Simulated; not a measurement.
# LiTaF6 (R-3): V_Li, q = +1, part 2 of 2

How does the lattice of LiTaF6 (R-3) respond to V_Li at charge +1, and which states lie at the filling edge? The model is a cell of 64 host atoms with 1 Li taken out.

Plane-wave PAW DFT, PBEsol and r2SCAN; relaxation and single points of a defect supercell at fixed charge in a uniform background.

So far: Starting point; Geometry, PBEsol.

## (3) Single point on the relaxed structure

Level of this step: plane-wave PAW DFT, PBEsol; single point of a charged defect supercell on the structure relaxed with PBEsol.

Defect states can disperse in a cell of this size, so the energy is taken again at a 2×2×2 shifted mesh, on the relaxed structure. This run also reports how far each state near the gap is spread.

The sampling is now a 2×2×2 shifted mesh.

Contents of qp1.point/input.yaml:

```yaml
crystal:
  checkpoint: "../qp1.relax_smeared.run"
  host: checkpoint
total_charge: 1
basis:
  ecutwfc: 420
  xc_grid: 2
hamiltonian:
  xc: pbesol
kpoints:
  mp_grid: { grid: [2, 2, 2], shift: [0.5, 0.5, 0.5] }
scf:
  occupations: { method: fermi_dirac, width: 0.01 }
  max_iter: 100
output:
  forces: true
  eigenvalues: true
  charged_corrections:
    epsilon: 2.05
    static_epsilon: 6.02
    defect_position: [0.25, 0.75, 0.75]
  eigenstates: { localisation: true }
  populations: true
  band_densities: [{ bands: [v1, v1] }, { bands: [c1, c1] }]
  write_density: true
  write_potential: true
  volumetric_format: npy
checkpoint:
  read: "../qp1.relax_smeared.run"
  write: "../qp1.point.run"
  compress: false
  write_wavefunctions: false
  write_every: 100000
```

Launch:

```sh
$ dft run input.yaml --threads 4 --pin off --max-ram 6594MiB --backend cpu --events-out ev --progress --plain --runs-dir out
```

Numbers of over 12 decimals in the logs are rounded to 6 here.

Output:

```text
[...]
crystal.checkpoint: the structure is that of <dir>, a `relax` run, at its step 5: its result, under pbesol at a charge of 1 e; 63 atoms read, 0 with a starting moment; crystal.structure_sha256 for this input is
[...]
Crystal: 63 atoms, lattice volume = 974.976 Å³
Basis set: ecut = 420 eV, 19063 PW (Γ), exchange–correlation on 150×150×150 points (8 copies of the dense FFT grid, shifted against one another)
Bands: 293, of which v1, the nominal top of the filled ones, is band 230 counted from 1 (229 counted from 0)
Symmetry: 1 space group operations
[...]
k-points: 4 of 8 (time reversal used)
[...]
Stability of the state it starts from, as read at its close in the unpolarized treatment: not read negative (Ritz values of 1 − χ₀K, real part plus size of imaginary part, from 1.1 to 1.2, by its mixing steps under no symmetry)
[...]
iter 1 solved again at ethr=1.37e-6 eV; its pass at ethr=3.10e-3 eV (dr2=6.30e-3 eV) is discarded
[...]
SCF iter  12: F=-118358.991013 eV  HF=-118358.991013 eV  |F-HF|=6.38e-8  |Δ(HF+E_count)|=   8.64e-9  Δρ=2.03e-6  dr2=7.02e-8  ethr=2.17e-11  ⟨swp⟩=7.0  Hψ=5930  notcnv=0
SCF 1 converged in 12 iterations: F = -118358.991013 eV  dr2 = 7.02e-8
[...]
SCF converged after 12 iterations
Free energy (F): -118358.991013 eV
[...]
Internal energy: -118358.959602 eV  (E = F + TS)
E sigma→0 (E₀):  -118358.975307 eV
Entropy (-TS):   -0.031411 eV (-0.499 meV/atom)
Fermi energy:    -1.191036 eV
[...]
--- Forces (eV/Å), atoms counted from 1 ---
  atom   1  Li    -0.00019899    -0.00051383     0.00010901
  atom   2  Ta    -0.01505485    -0.00978412     0.01733477
  [... 7 atoms left out ...]
  atom  10  Ta    -0.01490177     0.00835600    -0.01636415
  [... 15 atoms left out ...]
  atom  26  F      0.00189411    -0.00093220     0.00106167
  atom  27  F     -0.00129387    -0.00140399     0.00123510
  atom  28  F     -0.00091972     0.00190570     0.00105050
  atom  29  F     -0.00147231     0.00080796    -0.00138160
  atom  30  F      0.00139819     0.00177997    -0.00189596
  atom  31  F      0.00081168    -0.00255833    -0.00137376
  [... 9 atoms left out ...]
  atom  41  Ta     0.00011730     0.01783054     0.01730775
  [... 7 atoms left out ...]
  atom  49  Ta     0.01600810    -0.00929833     0.01745986
  [... 7 atoms left out ...]
  atom  57  Ta     0.01511173     0.00826117    -0.01768254
  [... 6 atoms left out ...]
  max |Σ_I F_I| component: 7.60e-6 eV/Å
--- Charged-cell corrections in eV (Makov–Payne, q = +1.000 e, ε = 2.050 of the electrons, 6.020 with the ions) ---
[...]
E_corr1          = +1.023001  (monopole, q²α_M/2εL)
  F Makov-Payne    = n/a  (the rows are of the electrons' constant alone; dft place-levels tells what screens the charge)
[...]
--- Band table (eV) ---
[...]
[... further k-points left out ...]
--- Löwdin populations: 63 sites ---
  site symbol       q [e]
     0     Li      2.2385
     1     Ta     10.9071
  [... 7 atoms left out ...]
     9     Ta     10.9071
  [... 15 atoms left out ...]
    25      F      7.3182
    26      F      7.3182
    27      F      7.3182
    28      F      7.3182
    29      F      7.3182
    30      F      7.3182
  [... 9 atoms left out ...]
    40     Ta     10.9071
  [... 7 atoms left out ...]
    48     Ta     10.9070
  [... 7 atoms left out ...]
    56     Ta     10.9071
  [... 6 atoms left out ...]
  spilling = 0.003739 (of n_electrons = 460.000000)
--- Band densities, each state counted as filled ---
  window                                       electrons  max residual (eV)  cut levels
  bands: [v1, v1]                               2.000000             2.4e-9           1
  bands: [c1, c1]                               2.000000             2.4e-9           0
```

Elapsed: 95 s, on 4 threads of Arm Neoverse V2, shared host; peak memory 4.7 GiB; 6.2 min of CPU time.

Under PBEsol at a 2×2×2 shifted mesh the largest force component on this structure is 0.02 eV/Å.

States next to the filling edge at the first k-point, on the run's own zero (eigenstates.tsv). The participation number counts the atoms that a state is spread over, of 63; bands count from 0.

```csv
spin,band,energy (eV),occupation,participation,largest share on,share
both,225,-1.213,1.80,23.9,F50,0.06
both,226,-1.213,1.80,23.7,F4,0.07
both,227,-1.210,1.74,31.4,F24,0.05
both,228,-1.191,1.01,28.9,F29,0.06
both,229,-1.191,1.01,28.9,F28,0.06
both,230,-1.186,0.74,33.9,F26,0.04
both,231,5.209,0.00,18.6,Ta33,0.10
both,232,5.218,0.00,14.5,Ta49,0.12
both,233,5.218,0.00,14.4,Ta18,0.13
both,234,5.222,0.00,15.5,Ta10,0.10
both,235,5.285,0.00,15.0,Ta49,0.10
```

Valence electrons by atom (Löwdin), nearest atoms first, with the excess over far atoms of the same element, which can also hold differences between inequivalent host sites (the log counts sites from 0):

```csv
atom,distance from the centre (Å),electrons,excess
F28,2.05,7.318,-0.101
F30,2.05,7.318,-0.101
F29,2.05,7.318,-0.101
F26,2.05,7.318,-0.101
F27,2.05,7.318,-0.101
F31,2.05,7.318,-0.101
Ta41,3.92,10.907,0.001
Ta57,3.92,10.907,0.001
```

Electrostatic potential energy in the ac plane at fractional y = 0.750, through the centre, with atoms of Li within 0.45 Å of it. With pseudopotentials it is smooth inside the atoms' cores, unlike the true potential.

Ten even steps from '_' (-11 eV) to '@' (10 eV), each cell a mean:
```
@@@@@@@@@@@@@@@@@@@@@@@@@@@@@@@@@@@@@@@@@@@@@@@@@@@@@@@@@@@@@@
@@@@@@@@@@@@@@@@@@@@@@@@@@@@@@@@@@@@@@@@@@@@@@@@@@@@@@@@@@@@@@
@@@@@@@@@@@@@@@@@@@@@@@@@@@@@@@@@@@@@@%%%%%%%%%%@@@@@@@@@@@@@@
@@@@@@@@@@@@@@@@@@@@@@@@@@@@@@@@@@@@%%%%##****##%%%%@@@@@@@@@@
@@@@@@@@@@@@@@@@@@@@@@@@@@@@@@@@@@@@%%%%**::__..++##%%@@@@@@@@
@@@@@@@@@@@@@@@@@@@@@@@@@@@@@@@@@@@@@@%%##::______==##%%@@@@@@
@@@@@@@@@@@@@@@@@@@@@@@@@@@@@@@@@@@@@@%%%%**::____..**%%@@@@@@
@@@@@@@@@@@@@@@@@@@@@@@@@@@@@@@@@@@@@@@@%%%%##==--==##%%%%@@@@
@@@@@@@@@@@@@@@@@@@@@@@@@@@@@@@@@@@@@@@@@@@@%%%%######%%@@@@@@
@@@@@@@@@@@@@@@@@@@@@@@@@@@@@@@@@@@@@@@@@@@@@@@@%%%%%%%%@@@@@@
@@@@@@@@@@@@@@@@@@@@@@@@@@@@@@@@@@@@@@@@@@@@@@@@@@@@@@@@@@@@@@
@@@@@@@@@@@@@@@@@@@@@@@@@@@@@@@@@@@@@@@@@@@@@@@@@@@@@@@@@@@@@@
@@@@@@@@@@@@@@@@@@@@@@@@@@@@@@@@@@@@@@@@@@@@@@@@@@@@@@@@@@@@@@
@@@@@@@@@@@@@@@@@@@@@@@@@@@@@@@@@@@@@@@@@@@@@@@@@@@@@@@@@@@@@@
@@@@@@%%%%%%%%%%%%@@@@@@@@@@@@@@@@@@@@%%%%%%%%%%@@@@@@@@@@@@@@
@@@@@@%%####****##%%@@@@@@@@@@@@@@@@%%%%##****##%%%%@@@@@@@@@@
@@@@@@%%##++....--**%%%%@@@@@@@@@@@@%%%%**::__..++##%%@@@@@@@@
@@@@@@%%%%++______..**%%@@@@@@@@@@@@@@%%##::______==##%%@@@@@@
@@@@@@@@%%##==______==##%%@@@@@@@@@@@@@@%%**::____..**%%@@@@@@
@@@@@@@@@@%%##++----**##%%@@@@@@@@@@@@@@%%%%##==--==##%%%%@@@@
@@@@@@@@@@@@%%%%######%%%%@@@@@@@@@@@@@@@@@@%%%%######%%@@@@@@
@@@@@@@@@@@@@@@@@@%%%%%%%%@@@@@@@@@@@@@@@@@@@@@@%%%%%%%%@@@@@@
@@@@@@@@@@@@@@@@@@@@@@@@@@@@@@@@@@@@@@@@@@@@@@@@@@@@@@@@@@@@@@
@@@@@@@@@@@@@@@@@@@@@@@@@@@@@@@@@@@@@@@@@@@@@@@@@@@@@@@@@@@@@@
```
Columns run along a (11.1 Å; values clipped at the 3rd and 97th percentile), rows up along c (11.1 Å). Atoms in or near the plane, at fractional coordinates: Li at (0.25, 0.25), Li at (0.75, 0.25), Li at (0.75, 0.75).

Valence density in the ac plane at fractional y = 0.750, through the centre, with atoms of Li within 0.45 Å of it. It is the smooth field of the valence electrons, not physical close to the nuclei.

Ten steps, logarithmic in the rise over the least value, from '0' (0.0 e/Å³) to '9' (6.6 e/Å³), each cell a mean:
```
0000100000000000000110000000000
0000111000000000000111100000000
0110011001000000011111111100000
0111000001110000111111111111000
0011000000110000011113652111000
0000000000000000000113897211000
0000000000001000000111588411100
0000110000001110000111123211110
0000111000001110000011111111111
0000000001110000000000001111000
0000000000110000000000000111000
0000000000000000000000000000000
0000100000000000000010000000000
0000111000000000000111000000000
0111111111100000011111111100000
0111111111110000111111111111000
0011115641110000011113652111000
0001116995110000000113897211000
0000112786111100000111588411100
0000111132111110000111123211110
0000111111111110000011111111111
0000000001111000000000001111000
0000000000110000000000000111000
0000000000000000000000000000000
```
Columns run along a (11.1 Å), rows up along c (11.1 Å). Atoms in or near the plane, at fractional coordinates: Li at (0.25, 0.25), Li at (0.75, 0.25), Li at (0.75, 0.75).

## (4) Single point, r2SCAN

r2SCAN on the same structure is run to see how far the result rests on the functional, though not on the errors that semilocal functionals share; the sampling changes too, to the zone centre alone, so differences hold both changes.

The sampling is now the zone centre alone.

Contents of qp1.r2scan/input.yaml:

```yaml
crystal:
  checkpoint: "../qp1.relax_smeared.run"
  host: checkpoint
total_charge: 1
basis:
  ecutwfc: 500
  xc_grid: 2
hamiltonian:
  xc: r2scan
kpoints:
  mp_grid: { grid: [1, 1, 1] }
scf:
  occupations: { method: fermi_dirac, width: 0.01 }
  max_iter: 100
output:
  forces: true
  eigenvalues: true
  charged_corrections:
    epsilon: 2.05
    static_epsilon: 6.02
    defect_position: [0.25, 0.75, 0.75]
checkpoint:
  write: "../qp1.r2scan.run"
  compress: false
  write_wavefunctions: false
  write_every: 100000
```

Output:

```text
[...]
Crystal: 63 atoms, lattice volume = 974.976 Å³
Basis set: ecut = 500 eV, 24741 PW (Γ), exchange–correlation on 180×180×180 points (8 copies of the dense FFT grid, shifted against one another)
Bands: 293, of which v1, the nominal top of the filled ones, is band 230 counted from 1 (229 counted from 0)
Symmetry: 1 space group operations
[...]
k-points: 1
[...]
SCF iter   1: F=—  HF=-119932.190940 eV  |F-HF|=—  |Δ(HF+E_count)|=         —  Δρ=1.46e-2  dr2=2.11e0  dr2_τ=2.34e0  ethr=1.77e-3  ⟨swp⟩=6.0  Hψ=982  notcnv=0  defer=46
[...]
SCF iter  29: F=-119932.312889 eV  HF=-119932.312889 eV  |F-HF|=4.48e-8  |Δ(HF+E_count)|=   8.70e-9  Δρ=1.98e-6  dr2=5.09e-8  dr2_τ=1.97e-9  ethr=2.17e-11  ⟨swp⟩=10.0  Hψ=1062  notcnv=0
SCF 1 converged in 29 iterations: F = -119932.312889 eV  dr2 = 5.09e-8
[...]
SCF converged after 29 iterations
Free energy (F): -119932.312889 eV
[...]
Internal energy: -119932.264686 eV  (E = F + TS)
E sigma→0 (E₀):  -119932.288787 eV
Entropy (-TS):   -0.048202 eV (-0.765 meV/atom)
Fermi energy:    -1.700204 eV
[...]
--- Forces (eV/Å), atoms counted from 1 ---
  atom   1  Li    -0.00020444    -0.00053011     0.00009807
  atom   2  Ta    -0.00103689    -0.00180274     0.00492430
  [... 7 atoms left out ...]
  atom  10  Ta    -0.00115734     0.00018248    -0.00386229
  [... 15 atoms left out ...]
  atom  26  F      0.01260138    -0.00747661     0.01086821
  atom  27  F     -0.01223791    -0.00741764     0.01102536
  atom  28  F     -0.00062511     0.01436902     0.01077769
  atom  29  F     -0.01212943     0.00726200    -0.01118589
  atom  30  F      0.01232166     0.00772729    -0.01171176
  atom  31  F      0.00054103    -0.01513355    -0.01112087
  [... 9 atoms left out ...]
  atom  41  Ta    -0.00001301     0.00188946     0.00492528
  [... 7 atoms left out ...]
  atom  49  Ta     0.00218765    -0.00119017     0.00500357
  [... 7 atoms left out ...]
  atom  57  Ta     0.00111681     0.00035884    -0.00531584
  [... 6 atoms left out ...]
  max |Σ_I F_I| component: 8.09e-4 eV/Å
[...]
E_corr1          = +1.023001  (monopole, q²α_M/2εL)
[...]
--- Band table (eV) ---
[...]
```

It took 40 s on 4 threads; peak memory 1.8 GiB.

Under r2SCAN at the zone centre alone the largest force component on this structure is 0.02 eV/Å. Filled and empty levels lie 0.00 eV apart, against 0.00 eV under PBEsol at the same k-points.

From the caveats of place-levels on the PBEsol run of this state at a 2×2×2 shifted mesh, each cut to its opening words:

- charge +1: how wide its charge is, is not read beside other atoms or cores, and a band state would take no correction

## (5) Results

| Property | Result |
| --- | --- |
| charge | +1 |
| total moment | none, the run has no spin polarisation |
| energy over the lowest state of this charge, uncorrected | 0.03 eV |
| energy gained in the first finished relaxation of this state as set up | 1.00 eV, from the randomly displaced start |
| largest displacement from the ideal sites (PBEsol) | 0.04 Å |
| atoms nearest to the centre (PBEsol) | F 2.05, F 2.05, F 2.05, F 2.05, F 2.05, F 2.05 Å |
| states at the filling edge | filled in part |

What this shows: At charge +1 the cell relaxes by 1.00 eV from its start (a figure that depends in part on that start) in its first finished relaxation; after the last one (PBEsol) atoms stand up to 0.04 Å from the ideal sites. place-levels (PBEsol) holds charge +1 at 2 μB (lowest) and 0 μB (0.03 eV over the lowest), and puts (+1/0) at 0.00 eV (with band filling) above the valence top, with a gap of 6.35 eV. Another run of this charge, with another spin or start, lies 0.03 eV lower under PBEsol at a 2×2×2 shifted mesh, a margin that sampling or further relaxation can turn. The energy fell by 0.996 eV from the randomly displaced start; against the sites as typed, F63 ends farthest off, by 0.04 Å, once the mean shift is taken out. Under PBEsol at a 2×2×2 shifted mesh, some levels at the filling edge are filled in part, under a smearing of 0.01 eV. Fixed occupations did not converge here, and a width of 0.01 eV did. What this leaves open: PBEsol makes the gap too small and tends to spread out bound carriers; spin–orbit coupling, which can matter with heavy atoms, is left out.

[Logs are printed without paths, hosts, clocks, repeated set-up lines and the standing remarks that a program may print on its own settings, such as how far it seeks lower states.]

[Hosts, paths, dates, database ids (printed as entryN), source tags and the programs' standing remarks are cut or masked in the printed files.]

[A defect's name tells the site on which it was built; relaxed atoms can leave that site.]

[For some hosts the program warned that the k-mesh of the response run may be too coarse for force constants and the static dielectric constant; such warnings are not shown here.]
